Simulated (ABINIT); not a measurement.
Related calculations, starting from Be3N2 (R3m).

```
Be N
1.0
     1.41981    0.81972    4.86622
    -1.41981    0.81972    4.86622
     0.00000   -1.63945    4.86622
Be N
3 2
Direct
  0.85900 0.85900 0.85900
  0.31769 0.31769 0.31769
  0.08881 0.08881 0.08881
  0.20416 0.20416 0.20416
  0.70843 0.70843 0.70843
```

The cell and positions are those that the Materials Project relaxed with its own functionals (PBE, PBE+U or r2SCAN), kept fixed.

One G0W0 run on LDA (4×4×4 mesh, 83 bands, screening to 130.6 eV, Godby-Needs plasmon pole) corrected all points of the mesh. The rows give the lowest empty level at some of them and its correction, each set counted from its own valence top. Program: ABINIT 10.8.3.

| k point | LDA level (eV) | correction (eV) |
| --- | --- | --- |
| (0.500, 0.500, 0.000) | 2.731 | 1.471 |
| (-0.250, 0.500, 0.250) | 4.637 | 1.657 |
| (0.250, 0.250, 0.000) | 5.967 | 1.754 |
| (-0.250, 0.250, 0.000) | 6.294 | 1.818 |
| (0.500, 0.500, 0.500) | 7.02 | 1.829 |

Q: Fit the values against the LDA level by a straight line and predict the withheld point, (0.500, 0.250, 0.000) (LDA level = 5.462). How good is the prediction?

Least squares: the means are x = 5.33 and y = 1.706 eV; Σ(x − x̄)(y − ȳ) = 0.9919 and Σ(x − x̄)² = 11.42, so the slope is 0.08682.

correction: 1.243 +0.0868 x eV, with an r.m.s. residual of 0.018 eV. It predicts 1.717 eV; the run gave 1.730 eV, a miss of +0.013 eV, 4 % of the range of the series. The prediction is good.

A rigid shift has slope zero. Here the lowest empty band is stretched by 8.7 %, and over these points the correction spans 0.36 eV.

Limits: not at the basis limit.

Wall times in the study that this comes from, which may hold more runs than are used here (ABINIT, LDA, Be3N2, 5 atoms, cutoff 38 Ha), all on 8 MPI ranks of Arm Neoverse V1, shared host:

| run | k-mesh | bands | screening cutoff | frequencies | wall time |
| --- | --- | --- | --- | --- | --- |
| SCF | 8×8×8 | – | – | – | 32 s |
| states at fixed density | 4×4×4 | 91 | – | – | 38 s |
| screening | 4×4×4 | 83 | 4.8 Ha | plasmon pole | 39 s |
| G0W0 self-energy | 4×4×4 | 83 | 4.8 Ha | plasmon pole | 76 s |

Each time is that of one step. Some steps read the files of earlier runs, which need not all be listed here.

[Paths, hosts, dates, memory and timing lines, banners, echoed tables and standing remarks are left out of the program output.]

[Logs are printed without paths, hosts, clocks, repeated set-up lines and the standing remarks that a program may print on its own settings, such as how far it seeks lower states.]

[Runs of the session that timed out or met a known fault of the program may be left out.]

[Hosts, paths, dates, database ids (printed as entryN), source tags and the programs' standing remarks are cut or masked in the printed files.]

[G0W0 gaps are taken among the corrected bands and points alone; a level outside them can change the order at an edge.]

[Where the unnamed code stands beside ABINIT at settings called matched, ABINIT's density can come from a denser mesh and the files from another edition; pairs whose starting gaps differed by over 0.03 eV were left out, so agreement reads better than it is.]
